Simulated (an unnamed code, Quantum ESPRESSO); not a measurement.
# Simulated XPS, UPS and emission spectra of MoSi2, part 4 of 7

What would valence photoemission of MoSi2 look like, and what sets its shape?

The unnamed code and Quantum ESPRESSO 7.5; DFT, PBE, plane-wave PAW, default files, scalar-relativistic (the session's first sound run).

So far, pressure (GPa): step 2 (the base run, PBE) 2.24; step 3 (with spin–orbit coupling, PBE spin-orbit) 2.24; step 4 (with PBEsol) -2.74; step 5 (the same cell in Quantum ESPRESSO) 1.95.

The database entry behind the starting cell is an old determination (1927), so it need not match the best structure at ambient conditions.

**6. Quantum ESPRESSO: denser mesh**

Level of this step: DFT, PBE, plane waves, ultrasoft GBRV pseudopotentials, scalar-relativistic (Quantum ESPRESSO).

The levels for the density of states are solved on the fixed potential, without another SCF cycle.

The input, nscf.in:

```
&control
  calculation = 'nscf'
  prefix = 'pes'
  outdir = './tmp'
  pseudo_dir = './pp'
  verbosity = 'high'
/
&system
  ibrav = 0
  nat = 3
  ntyp = 2
  ecutwfc = 40.0
  ecutrho = 200.0
  occupations = 'smearing'
  nbnd = 21
  smearing = 'fd'
  degauss = 0.00367
/
&electrons
  conv_thr = 3e-09
  mixing_beta = 0.5
  electron_maxstep = 120
  diago_full_acc = .true.
/
ATOMIC_SPECIES
Mo 95.9500 mo_pbe_v1.uspp.F.UPF
Si 28.0850 si_pbe_v1.uspp.F.UPF
CELL_PARAMETERS angstrom
 -1.600000000 1.600000000 3.930500000
 1.600000000 -1.600000000 3.930500000
 1.600000000 1.600000000 -3.930500000
ATOMIC_POSITIONS crystal
Mo 0.000000000 0.000000000 0.000000000
Si 0.667000000 0.667000000 0.000000000
Si 0.333000000 0.333000000 0.000000000
K_POINTS automatic
24 24 24 0 0 0
```

On the command line:

```bash
$ OMP_NUM_THREADS=1 mpirun -n 2 pw.x -nk 2 -in nscf.in > nscf.out
```

Output:

```text
[banner, memory and clock lines left out]
Program PWSCF v.7.5 starts

          URL

     Atomic positions and unit cell read from directory:
     ./tmp/pes.save/

     Message from routine setup:
     using ibrav=0 with symmetry is DISCOURAGED, use correct ibrav instead

     G-vector sticks info

     bravais-lattice index     =            0
     lattice parameter (alat)  =       8.5705  a.u.
     unit-cell volume          =     271.6091 (a.u.)^3
     number of atoms/cell      =            3
     number of atomic types    =            2
     number of electrons       =        22.00
     number of Kohn-Sham states=           21
     kinetic-energy cutoff     =      40.0000  Ry
     charge density cutoff     =     200.0000  Ry
     Exchange-correlation= SLA  PW   PBE  PBE
                           (   1   4   3   4   0   0   0)

     celldm(1)=   8.570451  celldm(2)=   0.000000  celldm(3)=   0.000000
     celldm(4)=   0.000000  celldm(5)=   0.000000  celldm(6)=   0.000000

     crystal axes: (cart. coord. in units of alat)
               a(1) = (  -0.352789   0.352789   0.866649 )
               a(2) = (   0.352789  -0.352789   0.866649 )
               a(3) = (   0.352789   0.352789  -0.866649 )

     reciprocal axes: (cart. coord. in units 2 pi/alat)
               b(1) = (  0.000000  1.417277  0.576935 )
               b(2) = (  1.417277  0.000000  0.576935 )
               b(3) = (  1.417277  1.417277  0.000000 )

     PseudoPot. # 1 for Mo read from file:
     ./pp/mo_pbe_v1.uspp.F.UPF
     Pseudo is Ultrasoft + core correction, Zval = 14.0
     Generated by new atomic code, or converted to UPF format
     Using radial grid of  889 points,  6 beta functions with:
                l(1) =   0
                l(2) =   0
                l(3) =   1
                l(4) =   1
                l(5) =   2
                l(6) =   2
     Q(r) pseudized with  6 coefficients,  rinner =    1.000   1.000   1.000
                                                       1.000   1.000

     PseudoPot. # 2 for Si read from file:
     ./pp/si_pbe_v1.uspp.F.UPF
     Pseudo is Ultrasoft + core correction, Zval =  4.0
     Generated by new atomic code, or converted to UPF format
     Using radial grid of  899 points,  6 beta functions with:
                l(1) =   0
                l(2) =   0
                l(3) =   1
                l(4) =   1
                l(5) =   2
                l(6) =   2
     Q(r) pseudized with  8 coefficients,  rinner =    0.900   0.900   0.900
                                                       0.900   0.900

     atomic species   valence    mass     pseudopotential
     Mo               14.00    95.95000     Mo( 1.00)
     Si                4.00    28.08500     Si( 1.00)

     16 Sym. Ops., with inversion, found

                                    s                        frac. trans.

      isym =  1     identity

 cryst.   s( 1) = (     1          0          0      )
                  (     0          1          0      )
                  (     0          0          1      )

 cart.    s( 1) = (  1.0000000  0.0000000  0.0000000 )
                  (  0.0000000  1.0000000 -0.0000000 )
                  ( -0.0000000 -0.0000000  1.0000000 )

      isym =  2     180 deg rotation - cart. axis [0,0,1]

 cryst.   s( 2) = (     0          1          0      )
                  (     1          0          0      )
                  (    -1         -1         -1      )

 cart.    s( 2) = ( -1.0000000 -0.0000000  0.0000000 )
                  ( -0.0000000 -1.0000000 -0.0000000 )
                  (  0.0000000  0.0000000  1.0000000 )

      isym =  3     180 deg rotation - cart. axis [0,1,0]

 cryst.   s( 3) = (     0          0          1      )
                  (    -1         -1         -1      )
                  (     1          0          0      )

 cart.    s( 3) = ( -1.0000000  0.0000000 -0.0000000 )
                  ( -0.0000000  1.0000000  0.0000000 )
                  (  0.0000000 -0.0000000 -1.0000000 )

      isym =  4     180 deg rotation - cart. axis [1,0,0]

 cryst.   s( 4) = (    -1         -1         -1      )
                  (     0          0          1      )
                  (     0          1          0      )

 cart.    s( 4) = (  1.0000000 -0.0000000 -0.0000000 )
                  ( -0.0000000 -1.0000000  0.0000000 )
                  ( -0.0000000  0.0000000 -1.0000000 )

      isym =  5     180 deg rotation - cart. axis [1,1,0]

 cryst.   s( 5) = (    -1          0          0      )
[...]
cart.    s( 5) = (  0.0000000  1.0000000 -0.0000000 )
[...]
isym =  6     180 deg rotation - cart. axis [1,-1,0]

 cryst.   s( 6) = (     0         -1          0      )
[...]
cart.    s( 6) = ( -0.0000000 -1.0000000 -0.0000000 )
[...]
isym =  7      90 deg rotation - cart. axis [0,0,-1]

 cryst.   s( 7) = (     1          1          1      )
[...]
cart.    s( 7) = ( -0.0000000  1.0000000  0.0000000 )
[...]
isym =  8      90 deg rotation - cart. axis [0,0,1]

 cryst.   s( 8) = (     0          0         -1      )
[...]
cart.    s( 8) = (  0.0000000 -1.0000000  0.0000000 )
[...]
isym =  9     inversion

 cryst.   s( 9) = (    -1          0          0      )
[...]
cart.    s( 9) = ( -1.0000000 -0.0000000 -0.0000000 )
[...]
isym = 10     inv. 180 deg rotation - cart. axis [0,0,1]

 cryst.   s(10) = (     0         -1          0      )
[...]
cart.    s(10) = (  1.0000000  0.0000000 -0.0000000 )
[...]
isym = 11     inv. 180 deg rotation - cart. axis [0,1,0]

 cryst.   s(11) = (     0          0         -1      )
[...]
cart.    s(11) = (  1.0000000 -0.0000000  0.0000000 )
[...]
isym = 12     inv. 180 deg rotation - cart. axis [1,0,0]

 cryst.   s(12) = (     1          1          1      )
[...]
cart.    s(12) = ( -1.0000000  0.0000000  0.0000000 )
[...]
isym = 13     inv. 180 deg rotation - cart. axis [1,1,0]

 cryst.   s(13) = (     1          0          0      )
[...]
cart.    s(13) = ( -0.0000000 -1.0000000  0.0000000 )
[...]
isym = 14     inv. 180 deg rotation - cart. axis [1,-1,0]

 cryst.   s(14) = (     0          1          0      )
[...]
cart.    s(14) = (  0.0000000  1.0000000  0.0000000 )
[...]
isym = 15     inv.  90 deg rotation - cart. axis [0,0,-1]

 cryst.   s(15) = (    -1         -1         -1      )
[...]
k(  100) = (   0.0000000   0.2916667  -0.1666667), wk =   0.0023148
        k(  101) = (   0.0000000   0.3333333  -0.0000000), wk =   0.0011574
        k(  102) = (   0.0000000   0.3333333   0.0416667), wk =   0.0023148
        k(  103) = (   0.0000000   0.3333333   0.0833333), wk =   0.0023148
        k(  104) = (   0.0000000   0.3333333   0.1250000), wk =   0.0023148
        k(  105) = (   0.0000000   0.3333333   0.1666667), wk =   0.0023148
        k(  106) = (   0.0000000   0.3333333   0.2083333), wk =   0.0023148
        k( 
[... cut ...]
.5905 0.2885 (  1166 PWs)   bands (ev):

   -44.6670 -18.9772 -18.9588 -18.8120   7.0602   8.7978   9.8140  10.8589
    13.3773  13.6960  14.0705  16.3725  18.2107  19.7661  19.7906  20.9829
    22.0665  25.5775  26.9278  27.6676  27.9702

     occupation numbers
     1.0000   1.0000   1.0000   1.0000   1.0000   1.0000   1.0000   1.0000
     1.0000   1.0000   1.0000   0.0017   0.0000   0.0000   0.0000   0.0000
     0.0000   0.0000   0.0000   0.0000   0.0000

          k = 0.7677 0.6496 0.2885 (  1169 PWs)   bands (ev):

   -44.6664 -18.9715 -18.9709 -18.8111   7.0735   9.0846   9.7796  10.5209
    13.3209  13.8843  13.9962  16.3403  18.2737  19.6750  20.2081  20.5594
    21.8786  25.9315  27.1932  27.2111  27.8145

     occupation numbers
     1.0000   1.0000   1.0000   1.0000   1.0000   1.0000   1.0000   1.0000
     1.0000   1.0000   1.0000   0.0032   0.0000   0.0000   0.0000   0.0000
     0.0000   0.0000   0.0000   0.0000   0.0000

          k = 0.0000-0.1181 0.2885 (  1163 PWs)   bands (ev):

   -44.7003 -18.8678 -18.7776 -18.7587   3.3362   7.9680  12.6301  13.6358
    13.8757  13.9941  16.1355  17.4791  18.1395  18.3290  20.4734  22.3937
    22.8232  22.9373  26.7919  27.3363  27.8591

     occupation numbers
     1.0000   1.0000   1.0000   1.0000   1.0000   1.0000   1.0000   1.0000
     1.0000   1.0000   0.1612   0.0000   0.0000   0.0000   0.0000   0.0000
     0.0000   0.0000   0.0000   0.0000   0.0000

          k = 0.0591-0.0591 0.2885 (  1160 PWs)   bands (ev):

   -44.7009 -18.8689 -18.7646 -18.7640   3.2862   7.9301  12.7277  13.7565
    13.9068  13.9270  16.2993  17.7361  17.7481  18.2959  20.4213  22.2620
    22.8022  22.9464  26.8060  27.7123  27.7676

     occupation numbers
     1.0000   1.0000   1.0000   1.0000   1.0000   1.0000   1.0000   1.0000
     1.0000   1.0000   0.0072   0.0000   0.0000   0.0000   0.0000   0.0000
     0.0000   0.0000   0.0000   0.0000   0.0000

          k =-0.0000-0.1772 0.3125 (  1155 PWs)   bands (ev):

[...]
23.0032  23.1465  26.2648  26.7063  27.8289

     occupation numbers
[...]
0.0000   0.0000   0.0000   0.0000   0.0000

          k = 0.0591-0.1181 0.3125 (  1156 PWs)   bands (ev):

[...]
22.9654  23.2309  26.3204  27.1803  27.5402

     occupation numbers
[...]
0.0000   0.0000   0.0000   0.0000   0.0000

          k = 0.0000-0.2362 0.3365 (  1155 PWs)   bands (ev):

[...]
23.1939  23.5165  25.6553  26.3895  27.7712

     occupation numbers
[...]
0.0000   0.0000   0.0000   0.0000   0.0000

          k = 0.0591-0.1772 0.3365 (  1153 PWs)   bands (ev):

[...]
23.1485  23.4991  25.7144  26.6790  27.5086

     occupation numbers
[...]
0.0000   0.0000   0.0000   0.0000   0.0000

          k = 0.1181-0.1181 0.3365 (  1158 PWs)   bands (ev):

[...]
occupation numbers
[...]
k = 0.0000-0.2953 0.3606 (  1151 PWs)   bands (ev):

[...]
occupation numbers
[...]
k = 0.0591-0.2362 0.3606 (  1152 PWs)   bands (ev):

[...]
occupation numbers
[...]
k = 0.1181-0.1772 0.3606 (  1155 PWs)   bands (ev):

[...]
occupation numbers
[...]
k =-0.0000-0.3543 0.3846 (  1153 PWs)   bands (ev):

[...]
occupation numbers
[...]
k = 0.0591-0.2953 0.3846 (  1158 PWs)   bands (ev):

[...]
occupation numbers
[...]
k = 0.1181-0.2362 0.3846 (  1156 PWs)   bands (ev):

[...]
occupation numbers
[...]
k = 0.1772-0.1772 0.3846 (  1159 PWs)   bands (ev):

[...]
occupation numbers
[...]
k =-1.4173-0.4134-0.1683 (  1152 PWs)   bands (ev):

[...]
k =-1.3582-0.3543-0.1683 (  1151 PWs)   bands (ev):

[...]
k =-1.2992-0.2953-0.1683 (  1152 PWs)   bands (ev):

[...]
k =-1.2401-0.2362-0.1683 (  1156 PWs)   bands (ev):

[...]
k =-0.0000 0.9449-0.1442 (  1147 PWs)   bands (ev):

[...]
k =-1.3582-0.4134-0.1442 (  1150 PWs)   bands (ev):

[...]
k =-1.2992-0.3543-0.1442 (  1148 PWs)   bands (ev):

[...]
k =-1.2401-0.2953-0.1442 (  1150 PWs)   bands (ev):

[...]
k =-1.1811-0.2362-0.1442 (  1153 PWs)   bands (ev):

[...]
k = 0.0000 0.8858-0.1202 (  1153 PWs)   bands (ev):

[...]
k = 0.0591 0.9449-0.1202 (  1152 PWs)   bands (ev):

[...]
k =-1.2992-0.4134-0.1202 (  1149 PWs)   bands (ev):

[...]
k =-1.2401-0.3543-0.1202 (  1151 PWs)   bands (ev):

[...]
k =-1.1811-0.2953-0.1202 (  1150 PWs)   bands (ev):

[...]
k = 0.0000 0.8267-0.0962 (  1156 PWs)   bands (ev):

[...]
k = 0.0591 0.8858-0.0962 (  1151 PWs)   bands (ev):

[...]
k = 0.1181 0.9449-0.0962 (  1147 PWs)   bands (ev):

[...]
k =-1.2401-0.4134-0.0962 (  1150 PWs)   bands (ev):

[...]
occupation numbers
[...]
k =-1.1811-0.3543-0.0962 (  1154 PWs)   bands (ev):

[...]
occupation numbers
[...]
k =-1.1220-0.2953-0.0962 (  1150 PWs)   bands (ev):

[...]
occupation numbers
[...]
k =-0.0000 0.7677-0.0721 (  1154 PWs)   bands (ev):

[...]
occupation numbers
[...]
k = 0.0591 0.8267-0.0721 (  1152 PWs)   bands (ev):

[...]
22.5418  24.1520  25.6332  27.2299  28.5385

     occupation numbers
[...]
0.0000   0.0000   0.0000   0.0000   0.0000

          k = 0.1181 0.8858-0.0721 (  1149 PWs)   bands (ev):

[...]
22.7981  24.1247  26.1607  27.1645  28.7845

     occupation numbers
[...]
0.0000   0.0000   0.0000   0.0000   0.0000

          k = 0.1772 0.9449-0.0721 (  1152 PWs)   bands (ev):

   -44.6852 -18.9465 -18.8470 -18.7781   5.6820   7.5702   9.7097  13.1110
    13.6501  13.9913  15.4022  16.9689  18.1015  19.4537  20.2735  22.6330
    23.3234  24.3296  26.1983  26.9850  27.9570

     occupation numbers
     1.0000   1.0000   1.0000   1.0000   1.0000   1.0000   1.0000   1.0000
     1.0000   1.0000   1.0000   0.0000   0.0000   0.0000   0.0000   0.0000
     0.0000   0.0000   0.0000   0.0000   0.0000

          k =-1.1811-0.4134-0.0721 (  1150 PWs)   bands (ev):

   -44.6855 -18.9130 -18.8484 -18.8070   5.5348   7.5251  10.3243  12.5454
    13.8852  14.1221  15.2443  16.5968  17.8001  19.3237  20.9509  22.8520
    23.9615  24.6506  25.5788  26.7450  27.2549

     occupation numbers
     1.0000   1.0000   1.0000   1.0000   1.0000   1.0000   1.0000   1.0000
     1.0000   1.0000   1.0000   0.0000   0.0000   0.0000   0.0000   0.0000
     0.0000   0.0000   0.0000   0.0000   0.0000

          k =-1.1220-0.3543-0.0721 (  1161 PWs)   bands (ev):

   -44.6857 -18.8772 -18.8493 -18.8403   5.4610   7.4746  1
```

[end of part 4 of 7]

[Logs are printed without paths, hosts, clocks, repeated set-up lines and the standing remarks that a program may print on its own settings, such as how far it seeks lower states.]

[Hosts, paths, dates, database ids (printed as entryN), source tags and the programs' standing remarks are cut or masked in the printed files.]

[Maps of the electrostatic potential energy from the unnamed code leave out the sawtooth potential of an applied field or a dipole correction, so their vacuum need not be flat; work functions include it.]

[Peak lists hold at most the 14 tallest peaks of each spectrum; further lines can be left out.]
